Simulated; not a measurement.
## Nb_Si (+1) in a 126-atom cell of Si3N4 (P6_3/m)

Aim: the structure, spin and electronic states of Nb_Si in Si3N4 (P6_3/m) with charge +1. The model is a cell of 126 host atoms with 1 Si taken out and 1 Nb put in.

Main program and level: unnamed code; plane-wave PAW DFT, PBEsol; relaxation and single points of a defect supercell at fixed charge in a uniform background.

## 1. The structure

The cell holds 126 atoms: 53 Si, 72 N and 1 Nb. Its edges and angles: a = 13.206 Å, b = 13.206 Å, c = 8.731 Å, α = 90.0°, β = 90.0°, γ = 120.0°. It derives from Si3N4 (space group P6_3/m). Nearest the centre at fractional (0.353, 0.473, 0.583): Nb44 at 0.00 Å, N62 at 1.73 Å, N113 at 1.74 Å, N71 at 1.74 Å, N67 at 1.74 Å, Si86 at 2.91 Å, Si2 at 2.91 Å, Si56 at 3.00 Å. The cell carries charge +1.

Screening for the image-charge correction: ε∞ = (4.29, 4.29, 4.37), ε0 = (8.29, 8.29, 8.25), from a response run on this crystal (DFPT, PBEsol) at that run's own cell.

The cell's shortest repeat is 8.7 Å.

## 2. Relaxation, PBEsol

Random displacements of about 0.05 Å break the site symmetry at the start, so that the relaxation can reach a distorted minimum if there is one. Forces are taken at one point at (¼, ¼, ¼). The cell holds 1 electron fewer than the neutral one, with a uniform background that keeps it neutral on the whole.

The input, qp1.relax/input.yaml:

```yaml
crystal:
  lattice:
    - [11.43668588, 6.60297367, 0.0]
    - [-11.43668588, 6.60297367, 0.0]
    - [0.0, 0.0, 8.73076733]
  atoms:
    - { symbol: Si, position: [0.01950046, 0.80655545, 0.25] }
    - { symbol: Si, position: [0.3528338, 0.47322211, 0.25] }
    - { symbol: Si, position: [0.68616713, 0.13988878, 0.25] }
    - { symbol: Si, position: [0.21294502, 0.01950046, 0.08333333] }
    - { symbol: Si, position: [0.54627835, 0.68616713, 0.08333333] }
    - { symbol: Si, position: [0.87961168, 0.3528338, 0.08333333] }
    - { symbol: Si, position: [0.13988878, 0.45372165, 0.08333333] }
    - { symbol: Si, position: [0.47322211, 0.12038832, 0.08333333] }
    - { symbol: Si, position: [0.80655545, 0.78705498, 0.08333333] }
    - { symbol: Si, position: [0.19344455, 0.21294502, 0.25] }
    - { symbol: Si, position: [0.52677789, 0.87961168, 0.25] }
    - { symbol: Si, position: [0.86011122, 0.54627835, 0.25] }
    - { symbol: Si, position: [0.12038832, 0.6471662, 0.25] }
    - { symbol: Si, position: [0.45372165, 0.31383287, 0.25] }
    - { symbol: Si, position: [0.78705498, 0.98049954, 0.25] }
    - { symbol: Si, position: [0.31383287, 0.86011122, 0.08333333] }
    - { symbol: Si, position: [0.6471662, 0.52677789, 0.08333333] }
    - { symbol: Si, position: [0.98049954, 0.19344455, 0.08333333] }
    - { symbol: "N", position: [0.0, 0.66666667, 0.25] }
    - { symbol: "N", position: [0.33333333, 0.33333333, 0.25] }
    - { symbol: "N", position: [0.66666667, 0.0, 0.25] }
    - { symbol: "N", position: [0.0, 0.33333333, 0.08333333] }
    - { symbol: "N", position: [0.33333333, 0.0, 0.08333333] }
    - { symbol: "N", position: [0.66666667, 0.66666667, 0.08333333] }
    - { symbol: "N", position: [0.21345843, 0.45653274, 0.25] }
    - { symbol: "N", position: [0.54679176, 0.12319941, 0.25] }
    - { symbol: "N", position: [0.8801251, 0.78986608, 0.25] }
    - { symbol: "N", position: [0.09025902, 0.8801251, 0.08333333] }
    - { symbol: "N", position: [0.42359235, 0.54679176, 0.08333333] }
    - { symbol: "N", position: [0.75692569, 0.21345843, 0.08333333] }
    - { symbol: "N", position: [0.12319941, 0.57640765, 0.08333333] }
    - { symbol: "N", position: [0.45653274, 0.24307431, 0.08333333] }
    - { symbol: "N", position: [0.78986608, 0.90974098, 0.08333333] }
    - { symbol: "N", position: [0.21013392, 0.09025902, 0.25] }
    - { symbol: "N", position: [0.54346726, 0.75692569, 0.25] }
    - { symbol: "N", position: [0.87680059, 0.42359235, 0.25] }
    - { symbol: "N", position: [0.1198749, 0.21013392, 0.08333333] }
    - { symbol: "N", position: [0.45320824, 0.87680059, 0.08333333] }
    - { symbol: "N", position: [0.78654157, 0.54346726, 0.08333333] }
    - { symbol: "N", position: [0.24307431, 0.78654157, 0.25] }
    - { symbol: "N", position: [0.57640765, 0.45320824, 0.25] }
    - { symbol: "N", position: [0.90974098, 0.1198749, 0.25] }
    - { symbol: Si, position: [0.01950046, 0.80655545, 0.58333333] }
    - { symbol: Nb, position: [0.3528338, 0.47322211, 0.58333333] }
    - { symbol: Si, position: [0.68616713, 0.13988878, 0.58333333] }
    - { symbol: Si, position: [0.21294502, 0.01950046, 0.41666667] }
    - { symbol: Si, position: [0.54627835, 0.68616713, 0.41666667] }
    - { symbol: Si, position: [0.87961168, 0.3528338, 0.41666667] }
    - { symbol: Si, position: [0.13988878, 0.45372165, 0.41666667] }
    - { symbol: Si, position: [0.47322211, 0.12038832, 0.41666667] }
    - { symbol: Si, position: [0.80655545, 0.78705498, 0.41666667] }
    - { symbol: Si, position: [0.19344455, 0.21294502, 0.58333333] }
    - { symbol: Si, position: [0.52677789, 0.87961168, 0.58333333] }
    - { symbol: Si, position: [0.86011122, 0.54627835, 0.58333333] }
    - { symbol: Si, position: [0.12038832, 0.6471662, 0.58333333] }
    - { symbol: Si, position: [0.45372165, 0.31383287, 0.58333333] }
    - { symbol: Si, position: [0.78705498, 0.98049954, 0.58333333] }
    - { symbol: Si, position: [0.31383287, 0.86011122, 0.41666667] }
    - { symbol: Si, position: [0.6471662, 0.52677789, 0.41666667] }
    - { symbol: Si, position: [0.98049954, 0.19344455, 0.41666667] }
    - { symbol: "N", position: [0.0, 0.66666667, 0.58333333] }
    - { symbol: "N", position: [0.33333333, 0.33333333, 0.58333333] }
    - { symbol: "N", position: [0.66666667, 0.0, 0.58333333] }
    - { symbol: "N", position: [0.0, 0.33333333, 0.41666667] }
    - { symbol: "N", position: [0.33333333, 0.0, 0.41666667] }
    - { symbol: "N", position: [0.66666667, 0.66666667, 0.41666667] }
    - { symbol: "N", position: [0.21345843, 0.45653274, 0.58333333] }
    - { symbol: "N", position: [0.54679176, 0.12319941, 0.58333333] }
    - { symbol: "N", position: [0.8801251, 0.78986608, 0.58333333] }
    - { symbol: "N", position: [0.09025902, 0.8801251, 0.41666667] }
    - { symbol: "N", position: [0.42359235, 0.54679176, 0.41666667] }
    - { symbol: "N", position: [0.75692569, 0.21345843, 0.41666667] }
    - { symbol: "N", position: [0.12319941, 0.57640765, 0.41666667] }
    - { symbol: "N", position: [0.45653274, 0.24307431, 0.41666667] }
    - { symbol: "N", position: [0.78986608, 0.90974098, 0.41666667] }
    - { symbol: "N", position: [0.21013392, 0.09025902, 0.58333333] }
    - { symbol: "N", position: [0.54346726, 0.75692569, 0.58333333] }
    - { symbol: "N", position: [0.87680059, 0.42359235, 0.58333333] }
    - { symbol: "N", position: [0.1198749, 0.21013392, 0.41666667] }
    - { symbol: "N", position: [0.45320824, 0.87680059, 0.41666667] }
    - { symbol: "N", position: [0.78654157, 0.54346726, 0.41666667] }
    - { symbol: "N", position: [0.24307431, 0.78654157, 0.58333333] }
    - { symbol: "N", position: [0.57640765, 0.45320824, 0.58333333] }
    - { symbol: "N", position: [0.90974098, 0.1198749, 0.58333333] }
    - { symbol: Si, position: [0.01950046, 0.80655545, 0.91666667] }
    - { symbol: Si, position: [0.3528338, 0.47322211, 0.91666667] }
    - { symbol: Si, position: [0.68616713, 0.13988878, 0.91666667] }
    - { symbol: Si, position: [0.21294502, 0.01950046, 0.75] }
    - { symbol: Si, position: [0.54627835, 0.68616713, 0.75] }
    - { symbol: Si, position: [0.87961168, 0.3528338, 0.75] }
    - { symbol: Si, position: [0.13988878, 0.45372165, 0.75] }
    - { symbol: Si, position: [0.47322211, 0.12038832, 0.75] }
    - { symbol: Si, position: [0.80655545, 0.78705498, 0.75] }
    - { symbol: Si, position: [0.19344455, 0.21294502, 0.91666667] }
    - { symbol: Si, position: [0.52677789, 0.87961168, 0.91666667] }
    - { symbol: Si, position: [0.86011122, 0.54627835, 0.91666667] }
    - { symbol: Si, position: [0.12038832, 0.6471662, 0.91666667] }
    - { symbol: Si, position: [0.45372165, 0.31383287, 0.91666667] }
    - { symbol: Si, position: [0.78705498, 0.98049954, 0.91666667] }
    - { symbol: Si, position: [0.31383287, 0.86011122, 0.75] }
    - { symbol: Si, position: [0.6471662, 0.52677789, 0.75] }
    - { symbol: Si, position: [0.98049954, 0.19344455, 0.75] }
    - { symbol: "N", position: [0.0, 0.66666667, 0.91666667] }
    - { symbol: "N", position: [0.33333333, 0.33333333, 0.91666667] }
    - { symbol: "N", position: [0.66666667, 0.0, 0.91666667] }
    - { symbol: "N", position: [0.0, 0.33333333, 0.75] }
    - { symbol: "N", position: [0.33333333, 0.0, 0.75] }
    - { symbol: "N", position: [0.66666667, 0.66666667, 0.75] }
    - { symbol: "N", position: [0.21345843, 0.45653274, 0.91666667] }
    - { symbol: "N", position: [0.54679176, 0.12319941, 0.91666667] }
    - { symbol: "N", position: [0.8801251, 0.78986608, 0.91666667] }
    - { symbol: "N", position: [0.09025902, 0.8801251, 0.75] }
    - { symbol: "N", position: [0.42359235, 0.54679176, 0.75] }
    - { symbol: "N", position: [0.75692569, 0.21345843, 0.75] }
    - { symbol: "N", position: [0.12319941, 0.57640765, 0.75] }
    - { symbol: "N", position: [0.45653274, 0.24307431, 0.75] }
    - { symbol: "N", position: [0.78986608, 0.90974098, 0.75] }
    - { symbol: "N", position: [0.21013392, 0.09025902, 0.91666667] }
    - { symbol: "N", position: [0.54346726, 0.75692569, 0.91666667] }
    - { symbol: "N", position: [0.87680059, 0.42359235, 0.91666667] }
    - { symbol: "N", position: [0.1198749, 0.21013392, 0.75] }
    - { symbol: "N", position: [0.45320824, 0.87680059, 0.75] }
    - { symbol: "N", position: [0.78654157, 0.54346726, 0.75] }
    - { symbol: "N", position: [0.24307431, 0.78654157, 0.91666667] }
    - { symbol: "N", position: [0.57640765, 0.45320824, 0.91666667] }
    - { symbol: "N", position: [0.90974098, 0.1198749, 0.91666667] }
  host:
    repeats: [1, 1, 3]
    atoms:
      - { symbol: Si, position: [0.01950046, 0.80655545, 0.75] }
      - { symbol: Si, position: [0.3528338, 0.47322211, 0.75] }
      # ... 40 more atoms of the perfect host
total_charge: 1
basis:
  ecutwfc: 420
  xc_grid: 2
hamiltonian:
  xc: pbesol
  pseudopotentials: { kind: paw, paw: { folder: soft_1 }, xc_functional: pbe }
kpoints:
  mp_grid: { grid: [1, 1, 1], shift: [0.25, 0.25, 0.25] }
scf:
  occupations: { method: fixed }
  max_iter: 100
output:
  forces: true
  charged_corrections:
    epsilon: [4.29, 4.29, 4.37]
    static_epsilon: [8.29, 8.29, 8.25]
    defect_position: [0.352834, 0.473222, 0.583333]
relax:
  f_tol: 0.02
  max_steps: 80
  random_displacement: { amplitude: 0.05, seed: 4686 }
checkpoint:
  write: "../qp1.relax.run"
  compress: false
  write_wavefunctions: true
  write_every: 100000
```

Started as:

```sh
$ dft run input.yaml --threads 4 --pin off --max-ram 15073MiB --backend cpu --events-out ev --progress --plain --runs-dir out
```

Numbers of over 12 decimals in the logs are rounded to 6 here.

What it wrote:

```text
[... repeated set-up lines and file paths are left out, and long positions are rounded to six places ...]
Engine: dft, aarch64-unknown-linux-gnu
Pseudopotentials: kind: paw
Pseudopotential: Si, paw, valence charge 4, recommended cutoff 420 eV (normal), soft_1/Si.paw
Pseudopotential: N, paw, valence charge 5, recommended cutoff 420 eV (normal), soft_1/N.paw
Pseudopotential: Nb, paw, valence charge 13, recommended cutoff 420 eV (normal), soft_1/Nb.paw
Functional definition: PBEsol
  exchange = pbesol_x
  correlation = pbesol_c
Crystal: 126 atoms, lattice volume = 1318.628 Å³
Basis set: ecut = 420 eV, 25805 PW (Γ), exchange–correlation on 180×180×120 points (8 copies of the dense FFT grid, shifted against one another)
Bands: 418, of which v1, the nominal top of the filled ones, is band 292 counted from 1 (291 counted from 0)
Symmetry: 1 space group operations
k-points: 1
Non-local potential: Si, projectors of the file, l = 0: 2, l = 1: 2, l = 2: 1
Non-local potential: N, projectors of the file, l = 0: 2, l = 1: 2, l = 2: 1
Non-local potential: Nb, projectors of the file, l = 0: 3, l = 1: 2, l = 2: 2, l = 3: 1
PAW form: soft (Blöchl's): semilocal exchange-correlation on the pseudo side does not see the compensation charge
PAW frozen core: Si, regenerated for the run's functional, and the local potential with it (the file was generated under x = pbe(κ = 0.804, μ = 0.219515), c = pbe(β = 0.066725))
PAW frozen core: N, regenerated for the run's functional, and the local potential with it (the file was generated under x = pbe(κ = 0.804, μ = 0.219515), c = pbe(β = 0.066725))
PAW frozen core: Nb, regenerated for the run's functional, and the local potential with it (the file was generated under x = pbe(κ = 0.804, μ = 0.219515), c = pbe(β = 0.066725))
PAW one-centre angular grid: Si, 110 points (default); XC on 64 Gauss nodes
PAW one-centre angular grid: N, 110 points (default); XC on 64 Gauss nodes
PAW one-centre angular grid: Nb, 590 points (default); XC on 64 Gauss nodes
Initial density: superposition of atomic densities (chi_scale 0.1, normalization cell, long waves kept (reshape's long-wave potential 0.34 eV rms))
Initial wavefunctions: pseudopotential atomic-orbital guess
Functional: x = pbesol(κ = 0.804, μ = 0.123457), c = pbesol(β = 0.046)
SCF iter   1: F=—  HF=-64938.164031 eV  |F-HF|=—  |Δ(HF+E_count)|=         —  Δρ=1.51e-1  dr2=3.15e2  ethr=3.10e-3  ⟨swp⟩=5.0  Hψ=1651  notcnv=0  defer=124
preconditioner: auto → Resta (q_TF=auto, 2.382 Å⁻¹)  ε∞=3.6  [insulator: Δε(μ)=2.673 eV  Ē_g=15.238 eV  n_scr=282 (ndim 8)  ℏωp=24.5 eV  f_vac=0.010  ε∞_Penn≈3.6]
SCF iter   2: F=—  HF=-64842.055290 eV  |F-HF|=—  |Δ(HF+E_count)|=    9.61e1  Δρ=4.91e-2  dr2=1.99e1  ethr=3.10e-3  ⟨swp⟩=4.0  Hψ=943  notcnv=0  defer=124
SCF iter   3: F=—  HF=-64838.193051 eV  |F-HF|=—  |Δ(HF+E_count)|=    3.86e0  Δρ=2.37e-2  dr2=4.27e0  ethr=3.10e-3  ⟨swp⟩=4.0  Hψ=584  notcnv=0  defer=123
SCF iter   4: F=—  HF=-64837.622494 eV  |F-HF|=—  |Δ(HF+E_count)|=   5.71e-1  Δρ=5.22e-3  dr2=5.17e-1  ethr=7.32e-4  ⟨swp⟩=3.0  Hψ=720  notcnv=0  defer=124
SCF iter   5: F=—  HF=-64837.551256 eV  |F-HF|=—  |Δ(HF+E_count)|=   7.12e-2  Δρ=1.59e-3  dr2=3.99e-2  ethr=8.86e-5  ⟨swp⟩=4.0  Hψ=595  notcnv=0  defer=124
SCF iter   6: F=—  HF=-64837.571010 eV  |F-HF|=—  |Δ(HF+E_count)|=   1.98e-2  Δρ=7.25e-4  dr2=9.51e-3  ethr=6.83e-6  ⟨swp⟩=3.0  Hψ=556  notcnv=0  defer=124
SCF iter   7: F=—  HF=-64837.577564 eV  |F-HF|=—  |Δ(HF+E_count)|=   6.55e-3  Δρ=1.90e-4  dr2=7.75e-4  ethr=1.63e-6  ⟨swp⟩=2.0  Hψ=664  notcnv=0  defer=124
SCF iter   8: F=—  HF=-64837.578768 eV  |F-HF|=—  |Δ(HF+E_count)|=   1.20e-3  Δρ=1.39e-4  dr2=2.88e-4  ethr=1.33e-7  ⟨swp⟩=2.0  Hψ=584  notcnv=0  defer=124
SCF iter   9: F=—  HF=-64837.578875 eV  |F-HF|=—  |Δ(HF+E_count)|=   1.07e-4  Δρ=3.42e-5  dr2=1.64e-5  ethr=4.94e-8  ⟨swp⟩=2.0  Hψ=584  notcnv=0  defer=124
SCF iter  10: F=-64837.578891 eV  HF=-64837.578890 eV  |F-HF|=4.40e-7  |Δ(HF+E_count)|=   1.57e-5  Δρ=1.09e-5  dr2=1.52e-6  ethr=1.71e-9  ⟨swp⟩=4.0  Hψ=1220  notcnv=0
SCF 1 converged in 10 iterations: F = -64837.578891 eV  dr2 = 1.52e-6
  greatest PAW one-centre occupation: 0.998 electrons in one spin orbital (limit 2), on the Nb atom at site 43 (counted from 0), in its partial waves of l = 0
relax step   1: F+E_penalty+E_count = -64837.57889087 eV  Δ(F+E_penalty+E_count) = +0.000e0 eV  max|allowed force component| = 1.218e1 eV/Å  Δτ_max = 0.0000 Å  (10 SCF iters, dr2 threshold 1.00e-5 eV, accepted)
[... the SCF cycles and remarks between the steps are left out from here to the last step ...]
relax step   2: F+E_penalty+E_count = -64843.60771147 eV  Δ(F+E_penalty+E_count) = -6.029e0 eV  max|allowed force component| = 3.567e0 eV/Å  Δτ_max = 0.1422 Å  (6 SCF iters, dr2 threshold 1.00e-4 eV, accepted)
relax step   3: F+E_penalty+E_count = -64845.70793460 eV  Δ(F+E_penalty+E_count) = -2.100e0 eV  max|allowed force component| = 7.714e-1 eV/Å  Δτ_max = 0.1046 Å  (6 SCF iters, dr2 threshold 1.00e-4 eV, accepted)
relax step   4: F+E_penalty+E_count = -64845.76531865 eV  Δ(F+E_penalty+E_count) = -5.738e-2 eV  max|allowed force component| = 1.322e-1 eV/Å  Δτ_max = 0.0659 Å  (5 SCF iters, dr2 threshold 3.72e-5 eV, accepted)
relax step   5: F+E_penalty+E_count = -64845.77164959 eV  Δ(F+E_penalty+E_count) = -6.331e-3 eV  max|allowed force component| = 2.333e-2 eV/Å  Δτ_max = 0.0066 Å  (6 SCF iters, dr2 threshold 1.09e-6 eV, accepted)
SCF iter   1: F=—  HF=-64845.772770 eV  |F-HF|=—  |Δ(HF+E_count)|=         —  Δρ=2.07e-4  dr2=5.14e-4  ethr=1.55e-6  ⟨swp⟩=5.0  Hψ=790  notcnv=0  defer=124
SCF iter   2: F=—  HF=-64845.772637 eV  |F-HF|=—  |Δ(HF+E_count)|=   1.33e-4  Δρ=1.09e-4  dr2=1.35e-4  ethr=8.81e-8  ⟨swp⟩=3.0  Hψ=659  notcnv=0  defer=122
SCF iter   3: F=—  HF=-64845.772575 eV  |F-HF|=—  |Δ(HF+E_count)|=   6.18e-5  Δρ=4.12e-5  dr2=2.35e-5  ethr=2.31e-8  ⟨swp⟩=2.0  Hψ=586  notcnv=0  defer=121
SCF iter   4: F=—  HF=-64845.771888 eV  |F-HF|=—  |Δ(HF+E_count)|=   6.87e-4  Δρ=1.03e-5  dr2=1.13e-6  ethr=4.02e-9  ⟨swp⟩=2.0  Hψ=586  notcnv=0  defer=121
SCF iter   5: F=—  HF=-64845.771888 eV  |F-HF|=—  |Δ(HF+E_count)|=   2.83e-8  Δρ=4.42e-6  dr2=3.35e-7  ethr=1.94e-10  ⟨swp⟩=2.0  Hψ=589  notcnv=0  defer=121
SCF iter   6: F=-64845.771888 eV  HF=-64845.771888 eV  |F-HF|=5.01e-9  |Δ(HF+E_count)|=   3.32e-8  Δρ=1.32e-6  dr2=2.60e-8  ethr=1.71e-11  ⟨swp⟩=4.0  Hψ=1226  notcnv=0
SCF 6 converged in 6 iterations: F = -64845.771888 eV  dr2 = 2.60e-8
relax step   6: F+E_penalty+E_count = -64845.77188825 eV  Δ(F+E_penalty+E_count) = -2.387e-4 eV  max|allowed force component| = 1.233e-2 eV/Å  Δτ_max = 0.0054 Å  (6 SCF iters, accepted)
NSCF: frozen V_eff on 1 k-points
the band table was solved once a step of the walk had ended and its energy, with any forces and stress, was formed, with the checks that follow a solve (2203 applications of the Hamiltonian). They found nothing against the state; [...]
SCF converged after 6 iterations
Free energy (F): -64845.771888 eV
Harris-Foulkes:  -64845.771888 eV  (|F-HF|=5.01e-9)
Internal energy: -64845.771888 eV  (E = F + TS)
E sigma→0 (E₀):  -64845.771888 eV
Fermi energy:    8.050610 eV
--- Per-component energies (eV) ---
  E_band       = 339.972276
  E_kinetic    = 12277.835268
  E_local      = -19533.564730  (includes V_loc(G=0)·N_el)
  E_nonlocal   = 3744.991281
  E_hartree    = 6920.518141
  E_xc         = -7476.159001
  E_vxc        = -8275.249342  (∫ρ·V_xc dr)
  E_paw        = -38323.282254  (= ΣΔE_a)
  E_vpaw       = -1715.140708  (= ΣTr[D̂ρ^β])
  E_aug_tail   = 0.064655  (compensation charges beyond the density's cutoff)
  E_ewald      = -22460.059790
  E_core_change = 3.884541  (= ΣΔE_core)
  E_smearing   = -0.000000  (= −TS)
  E_closure    = -0.000000  (closes the sum)
  E_deformation_potential = 16.443875  (in the stress; not in F)
  Σ components = -64845.771888   (vs F -64845.771888, Δ=0.00e0)
--- Forces (eV/Å), atoms counted from 1 ---
  atom   1  Si     0.00054309     0.00009675    -0.00037872
  atom   2  Si    -0.00033332     0.00140083    -0.00392405
  [... 41 atoms left out ...]
  atom  44  Nb     0.00685653    -0.00793602     0.00086572
  [... 2 atoms left out ...]
  atom  47  Si     0.00062821    -0.00132706     0.00278266
  [... 4 atoms left out ...]
  atom  52  Si     0.00150456    -0.00024765     0.00011400
  [... 3 atoms left out ...]
  atom  56  Si    -0.00184356     0.00150463    -0.00015852
  [... 5 atoms left out ...]
  atom  62  N     -0.00490768     0.00229394    -0.00028139
  [... 4 atoms left out ...]
  atom  67  N     -0.00104628    -0.01232582    -0.00023699
  [... 3 atoms left out ...]
  atom  71  N     -0.00019213     0.00635839    -0.00785791
  [... 14 atoms left out ...]
  atom  86  Si    -0.00044381     0.00150259     0.00360281
  [... 26 atoms left out ...]
  atom 113  N     -0.00023802     0.00613327     0.00738358
  [... 13 atoms left out ...]
  max |Σ_I F_I| component: 5.25e-5 eV/Å
--- Charged-cell corrections in eV (Makov–Payne, q = +1.000 e, ε = [8.290, 8.290, 8.250]) ---
  F (periodic)     = -64845.771888  (uncorrected; the corrections below are reported, never added to it)
  E_corr1          = +0.218289  (monopole, q²α_M/2ε̄L, of the cell on which ε is isotropic)
  F Makov-Payne    = -64845.553599  (F + E_corr1; no measured alignment; for a localised charge, not one spread in a band: unchecked)
  no potential alignment in this run, which stands beside a crystal: run the host's input off dft write-host-input, and read the two finished runs by dft place-levels (neither reads a slab, a wire or a sheet, whose cell leaves a vacuum)
--- Band table (eV) ---
  k-point 0: bands = ["-46.8885", "-23.3012", "-23.2931", "-23.1359", [... 410 left out ...] "17.2390", "17.2818", "17.2968", "17.3315"]
--- Relaxed structure (6 steps of the walk, 6 accepted, 0 SCFs on fresh bases) ---
  F+E_penalty+E_count = -64845.77188825 eV   max|allowed force component| = 1.233e-2 eV/Å
  atoms:
    - { symbol: Si, position: [0.019150, 0.805497, 0.249738] }
    - { symbol: Si, position: [0.351980, 0.473136, 0.243823] }
    [... 41 atoms left out ...]
    - { symbol: Nb, position: [0.363072, 0.476804, 0.583837] }
    [... 2 atoms left out ...]
    - { symbol: Si, position: [0.555040, 0.695477, 0.412547] }
    [... 4 atoms left out ...]
    - { symbol: Si, position: [0.186273, 0.202593, 0.583869] }
    [... 3 atoms left out ...]
    - { symbol: Si, position: [0.455419, 0.309073, 0.583861] }
    [... 5 atoms left out ...]
    - { symbol: N, position: [0.328903, 0.317933, 0.583906] }
    [... 4 atoms left out ...]
    - { symbol: N, position: [0.208347, 0.456893, 0.583887] }
    [... 3 atoms left out ...]
    - { symbol: N, position: [0.432823, 0.555446, 0.397711] }
    [... 14 atoms left out ...]
    - { symbol: Si, position: [0.351964, 0.473134, 0.923887] }
    [... 26 atoms left out ...]
    - { symbol: N, position: [0.432764, 0.555469, 0.769993] }
    [... 13 atoms left out ...]
```

Elapsed: 3.2 min, on 4 threads of Arm Neoverse V1, shared host; peak memory 3.1 GiB.

(Part 1 of 2 ends here.)

[Logs are printed without paths, hosts, clocks, repeated set-up lines and the standing remarks that a program may print on its own settings, such as how far it seeks lower states.]

[Hosts, paths, dates, database ids (printed as entryN), source tags and the programs' standing remarks are cut or masked in the printed files.]

[A defect's name tells the site on which it was built; relaxed atoms can leave that site.]

[For some hosts the program warned that the k-mesh of the response run may be too coarse for force constants and the static dielectric constant; such warnings are not shown here.]
